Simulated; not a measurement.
# V_Ge in ThGeO4 (I4_1/amd), charge −4, part 2 of 2

Aim: the structure, spin and electronic states of V_Ge in ThGeO4 (I4_1/amd) with charge −4. The model is a cell of 48 host atoms with 1 Ge taken out.

Plane-wave PAW DFT, PBEsol and r2SCAN; relaxation and single points of a defect supercell at fixed charge in a uniform background.

So far: The starting structure; Geometry, PBEsol.

## 3. Single point

Level of this step: plane-wave PAW DFT, PBEsol; single point of a charged defect supercell on the structure relaxed with PBEsol.

The relaxed structure is kept and the sampling changed to a 2×2×2 shifted mesh. This run also reports how far each state near the gap is spread.

The sampling is now a 2×2×2 shifted mesh.

The input, qm4.point/input.yaml:

```yaml
crystal:
  checkpoint: "../qm4.relax.run"
  host: checkpoint
total_charge: -4
basis:
  ecutwfc: 420
  xc_grid: 2
hamiltonian:
  xc: pbesol
kpoints:
  mp_grid: { grid: [2, 2, 2], shift: [0.5, 0.5, 0.5] }
scf:
  occupations: { method: fermi_dirac, width: 0.01 }
  max_iter: 60
output:
  forces: true
  eigenvalues: true
  charged_corrections:
    epsilon: [3.93, 3.93, 4.27]
    static_epsilon: [14.55, 14.55, 13.71]
    defect_position: [0.5, 0.5, 0.5]
  eigenstates: { localisation: true }
  populations: true
checkpoint:
  read: "../qm4.relax.run"
  write: "../qm4.point.run"
  compress: false
  write_wavefunctions: false
  write_every: 100000
```

Launch:

```bash
> dft run input.yaml --threads 4 --pin off --max-ram 7536MiB --backend cpu --events-out ev --progress --plain --runs-dir out
```

Numbers of over 12 decimals in the logs are rounded to 6 here.

What it wrote:

```text
[...]
crystal.checkpoint: the structure is that of <dir>, a `relax` run, at its step 5: its result, under pbesol at a charge of -4 e; 47 atoms read, 0 with a starting moment; crystal.structure_sha256 for this input is
Th: projections on atomic orbitals take those of the free atom [Xe 4f14 5d10] 5f0 6s2 6p6 6d2 7s2, of charge +0.00 (hamiltonian.pseudopotentials.projection_atoms); [...]
[...]
Crystal: 47 atoms, lattice volume = 684.155 Å³
Basis set: ecut = 420 eV, 13357 PW (Γ), exchange–correlation on 144×144×144 points (8 copies of the dense FFT grid, shifted against one another)
Bands: 242, of which v1, the nominal top of the filled ones, is band 195 counted from 1 (194 counted from 0)
Symmetry: 1 space group operations
[...]
k-points: 4 of 8 (time reversal used)
[...]
Stability of the state it starts from, as read at its close in the unpolarized treatment: not read negative (Ritz values of 1 − χ₀K, real part plus size of imaginary part, from 1.2 to 1.8, by its mixing steps under no symmetry)
[...]
iter 1 solved again at ethr=2.46e-7 eV; its pass at ethr=3.10e-3 eV (dr2=9.61e-4 eV) is discarded
[...]
SCF iter   6: F=-152181.967313 eV  HF=-152181.967313 eV  |F-HF|=2.45e-8  |Δ(HF+E_count)|=   2.37e-8  Δρ=3.58e-6  dr2=8.37e-8  ethr=2.56e-11  ⟨swp⟩=5.8  Hψ=4476  notcnv=0
SCF 1 converged in 6 iterations: F = -152181.967313 eV  dr2 = 8.37e-8
[...]
SCF converged after 6 iterations
Free energy (F): -152181.967313 eV
[...]
Internal energy: -152181.967313 eV  (E = F + TS)
E sigma→0 (E₀):  -152181.967313 eV
Fermi energy:    9.761233 eV
[...]
--- Forces (eV/Å), atoms counted from 1 ---
  atom   1  Th     0.00079228    -0.00102833     0.00042920
  atom   2  Th    -0.00026614    -0.00143187     0.02011815
  [... 1 atom left out ...]
  atom   4  Th     0.00001694     0.00178209    -0.02031325
  [... 13 atoms left out ...]
  atom  18  O      0.00035565    -0.00583319    -0.00651452
  [... 1 atom left out ...]
  atom  20  O     -0.01066073     0.00059822    -0.01328248
  [... 4 atoms left out ...]
  atom  25  O      0.01059019    -0.00002755    -0.01357786
  [... 3 atoms left out ...]
  atom  29  O     -0.00014922     0.00750186    -0.00771562
  [... 3 atoms left out ...]
  atom  33  O     -0.00697775     0.00003442     0.00800729
  [... 5 atoms left out ...]
  atom  39  O      0.00075489    -0.01066286     0.01385038
  [... 2 atoms left out ...]
  atom  42  O     -0.00057568     0.01103351     0.01279852
  [... 3 atoms left out ...]
  atom  46  O      0.00616810    -0.00131944     0.00711081
  [... 1 atom left out ...]
  max |Σ_I F_I| component: 1.45e-6 eV/Å
[...]
F Makov-Payne    = n/a  (the rows are of the electrons' constant alone; dft place-levels tells what screens the charge)
[...]
--- Band table (eV) ---
[...]
[... further k-points left out ...]
--- Löwdin populations: 47 sites ---
  site symbol       q [e]
     0     Th     10.9601
     1     Th     11.0195
  [... 1 atom left out ...]
     3     Th     11.0195
  [... 13 atoms left out ...]
    17      O      6.4660
  [... 1 atom left out ...]
    19      O      6.6470
  [... 4 atoms left out ...]
    24      O      6.6470
  [... 3 atoms left out ...]
    28      O      6.4660
  [... 3 atoms left out ...]
    32      O      6.4660
  [... 5 atoms left out ...]
    38      O      6.6470
  [... 2 atoms left out ...]
    41      O      6.6470
  [... 3 atoms left out ...]
    45      O      6.4660
  [... 1 atom left out ...]
  spilling = 0.004212 (of n_electrons = 390.000000)
```

Run time: 55 s. Hardware: 4 threads of Arm Neoverse V1, shared host; peak memory 3.2 GiB; 3.6 min of CPU time.

Reading the cycles: dr2 is the Hartree energy of the density residual (eV), the measure of convergence; HF is the Harris–Foulkes estimate of the energy, which meets the free energy F at convergence.

Under PBEsol at a 2×2×2 shifted mesh the largest force component on this structure is 0.04 eV/Å.

From eigenstates.tsv, first k-point; energies on the run's zero. The participation number counts the atoms that a state is spread over, of 47; bands count from 0.

```tsv
spin	band	energy (eV)	occupation	participation	largest share on	share
both	189	7.500	2.00	13.8	O18	0.12
both	190	7.545	2.00	11.8	O18	0.16
both	191	7.678	2.00	10.5	O33	0.15
both	192	7.776	2.00	9.7	O29	0.17
both	193	7.925	2.00	11.8	O29	0.15
both	194	7.941	2.00	10.6	O18	0.15
both	195	11.561	0.00	38.6	Ge14	0.05
both	196	12.246	0.00	9.6	Th1	0.23
both	197	12.326	0.00	14.3	Th3	0.20
both	198	12.467	0.00	8.9	Th3	0.23
both	199	12.515	0.00	7.7	Th1	0.28
```

Under PBEsol at the first k-point of a 2×2×2 shifted mesh, the highest filled state is spread over 11 of 47 atoms, and the lowest empty one, 3.62 eV above it, is spread over 39 of 47 atoms.

Löwdin populations of the atoms near the centre, and their excess over far atoms of the same element, which can also hold differences between inequivalent host sites (the log counts sites from 0):

```tsv
atom	distance from the centre (Å)	electrons	excess
O46	2.05	6.466	-0.201
O29	2.05	6.466	-0.201
O18	2.06	6.466	-0.201
O33	2.06	6.466	-0.201
Th4	3.05	11.019	0.014
Th2	3.05	11.020	0.014
O25	3.60	6.647	-0.020
O42	3.60	6.647	-0.020
```

## 4. Single point on the relaxed structure, r2SCAN

r2SCAN on the same structure is run to see how far the result rests on the functional, though not on the errors that semilocal functionals share; the sampling changes too, to the zone centre alone, so differences hold both changes. This run also reports how far each state near the gap is spread.

The sampling is now the zone centre alone.

qm4.r2scan/input.yaml, as its differences from qm4.point/input.yaml of step 3:

```diff
@@ -5,8 +5,8 @@
 basis:
-  ecutwfc: 420
+  ecutwfc: 500
   xc_grid: 2
 hamiltonian:
-  xc: pbesol
+  xc: r2scan
 kpoints:
-  mp_grid: { grid: [2, 2, 2], shift: [0.5, 0.5, 0.5] }
+  mp_grid: { grid: [1, 1, 1] }
 scf:
@@ -24,4 +24,3 @@
 checkpoint:
-  read: "../qm4.relax.run"
-  write: "../qm4.point.run"
+  write: "../qm4.r2scan.run"
   compress: false
```

What it wrote:

```text
[...]
Crystal: 47 atoms, lattice volume = 684.155 Å³
Basis set: ecut = 500 eV, 17343 PW (Γ), exchange–correlation on 144×144×150 points (8 copies of the dense FFT grid, shifted against one another)
Bands: 242, of which v1, the nominal top of the filled ones, is band 195 counted from 1 (194 counted from 0)
Symmetry: 1 space group operations
[...]
k-points: 1
[...]
SCF iter   1: F=—  HF=-154290.048956 eV  |F-HF|=—  |Δ(HF+E_count)|=         —  Δρ=2.32e-2  dr2=5.42e0  dr2_τ=2.39e0  ethr=1.77e-3  ⟨swp⟩=7.0  Hψ=910  notcnv=0  defer=8
[...]
SCF iter  10: F=-154289.534426 eV  HF=-154289.534426 eV  |F-HF|=6.05e-9  |Δ(HF+E_count)|=   1.84e-7  Δρ=2.56e-6  dr2=5.22e-8  dr2_τ=3.52e-9  ethr=2.56e-11  ⟨swp⟩=13.0  Hψ=1364  notcnv=0
SCF 1 converged in 10 iterations: F = -154289.534426 eV  dr2 = 5.22e-8
[...]
SCF converged after 10 iterations
Free energy (F): -154289.534426 eV
[...]
[... 3 atoms left out ...]
  atom  33  O     -0.03544125     0.00011715    -0.18962833
  [... 5 atoms left out ...]
  atom  39  O      0.00077900     0.31277941    -0.32841631
  [... 2 atoms left out ...]
  atom  42  O     -0.00066979    -0.31225425    -0.32945730
  [... 3 atoms left out ...]
  atom  46  O      0.03443891    -0.00129977    -0.19029062
  [... 1 atom left out ...]
  max |Σ_I F_I| component: 6.90e-4 eV/Å
[...]
--- Band table (eV) ---
[...]
--- Löwdin populations: 47 sites ---
  site symbol       q [e]
     0     Th     10.7847
     1     Th     10.8436
  [... 1 atom left out ...]
     3     Th     10.8436
  [... 13 atoms left out ...]
    17      O      6.5300
  [... 1 atom left out ...]
    19      O      6.7063
  [... 4 atoms left out ...]
    24      O      6.7064
  [... 3 atoms left out ...]
    28      O      6.5300
  [... 3 atoms left out ...]
    32      O      6.5300
  [... 5 atoms left out ...]
    38      O      6.7064
  [... 2 atoms left out ...]
    41      O      6.7063
  [... 3 atoms left out ...]
    45      O      6.5300
  [... 1 atom left out ...]
  spilling = 0.004294 (of n_electrons = 390.000000)
[key lines of the parts left out:]
Fermi energy:    9.808867 eV
```

Run time: 16 s. Hardware: 4 threads; peak memory 1.2 GiB; 59 s of CPU time.

Under r2SCAN at the zone centre alone the largest force component on this structure is 0.38 eV/Å, so it isn't at rest in these settings.

Under r2SCAN at the zone centre alone, the highest filled state is spread over 11 of 47 atoms, and the lowest empty one, 3.94 eV above it, is spread over 40 of 47 atoms.

From the caveats of place-levels on the PBEsol run of this state at a 2×2×2 shifted mesh, each cut to its opening words:

- charge −4: it parts from the run at its places by a charge that spreads by about 3.3 Å along one vector (1.4 Å or more is wide), by its potential at epsilon [3.93, 3.93, [...]
- charge −4: its alignment with the host at atomic sites is doubtful: the cell is too small to show whether the defect's potential has decayed: take a larger one

## 5. Results

```yaml
charge: −4
total_moment: none, the run has no spin polarisation
energy_gained_in_the_first_finished_relaxation_of_this_state_as_set_up: 5.96 eV, from the randomly displaced start
largest_displacement_from_the_ideal_sites_pbesol: 0.30 Å
atoms_nearest_to_the_centre_pbesol: O 2.05, O 2.05, O 2.06, O 2.06, Th 3.05, Th 3.05 Å
highest_filled_state_at_the_first_k_point_pbesol_2x2x2_shifted_mesh: spread over 11 of 47 atoms
lowest_empty_state_at_the_first_k_point_pbesol_2x2x2_shifted_mesh: 3.62 eV above it, spread over 39 of 47 atoms
highest_filled_state_at_the_first_k_point_r2scan_zone_centre_alone: spread over 11 of 47 atoms
lowest_empty_state_at_the_first_k_point_r2scan_zone_centre_alone: 3.94 eV above it, spread over 40 of 47 atoms
```

**Reading.** At charge −4 the cell relaxes by 5.96 eV from its start (a figure that depends in part on that start) in its first finished relaxation; after the last one (PBEsol) atoms stand up to 0.30 Å from the ideal sites; at the first k-point (PBEsol, 2×2×2 shifted mesh) the highest filled state is spread over 11 of 47 atoms and the lowest empty one lies 3.62 eV above it. place-levels (PBEsol) holds charge −4 at 0 μB, and puts (−3/−4) at 1.03 eV above the valence top, with a gap of 3.90 eV. The energy fell by 5.961 eV from the randomly displaced start; against the sites as typed, O46 ends farthest off, by 0.30 Å, once the mean shift is taken out. Against a neutral run at the same places, place-levels reads the difference in charge as wide (3.34 Å where it is widest against the cell, wide from 1.40 Å); the carrier so read can be that of either run. Keep in mind (PBEsol results): PBEsol makes the gap too small and tends to spread out bound carriers; spin–orbit coupling, which can matter with heavy atoms, is left out.

[Logs are printed without paths, hosts, clocks, repeated set-up lines and the standing remarks that a program may print on its own settings, such as how far it seeks lower states.]

[Hosts, paths, dates, database ids (printed as entryN), source tags and the programs' standing remarks are cut or masked in the printed files.]

[A defect's name tells the site on which it was built; relaxed atoms can leave that site.]

[For some hosts the program warned that the k-mesh of the response run may be too coarse for force constants and the static dielectric constant; such warnings are not shown here.]
